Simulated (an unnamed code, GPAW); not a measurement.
SnPbSe2 sheet (Pm):

```xyz
4
Lattice="4.5241 0.0000 0.0000 0.0000 4.3811 0.0000 0.0000 0.0000 18.9097" Properties=species:S:1:pos:R:3 pbc="T T T"
Pb    2.4239    2.1905   10.8570
Sn    0.0802    0.0000    8.0810
Se    0.3441    0.0000   10.8283
Se    2.6866    2.1905    8.0528
```

Problem. How large are the leading components of χ(2) far below the gap, by density functional theory with revPBE, without spin-orbit coupling?

Solution. By program:

| component | GPAW, revPBE, without local fields, mesh 12×12×1 (nm·pm/V) |
| --- | --- |
| xxx | 34.1 |
| xxz | 112.2 |
| xyy | 717.4 |
| xzz | 19.1 |

Sizes are given without sign. The space group Pm has no centre of inversion. A semilocal gap that is too small makes χ(2) too large.

Cells made by substitution are models, which may or may not match a known phase.

Measured cost (revPBE, SnPbSe2, 4 atoms), on 1 thread of Arm Neoverse V1, shared host:

| program | run | k-mesh | cutoff | wall time |
| --- | --- | --- | --- | --- |
| unnamed code | cell relaxation | 5×6×1 | 420 eV | 3.7 min |

Each time is that of one step. Some steps read the files of earlier runs, which need not all be listed here.

[Logs are printed without paths, hosts, clocks, repeated set-up lines and the standing remarks that a program may print on its own settings, such as how far it seeks lower states.]
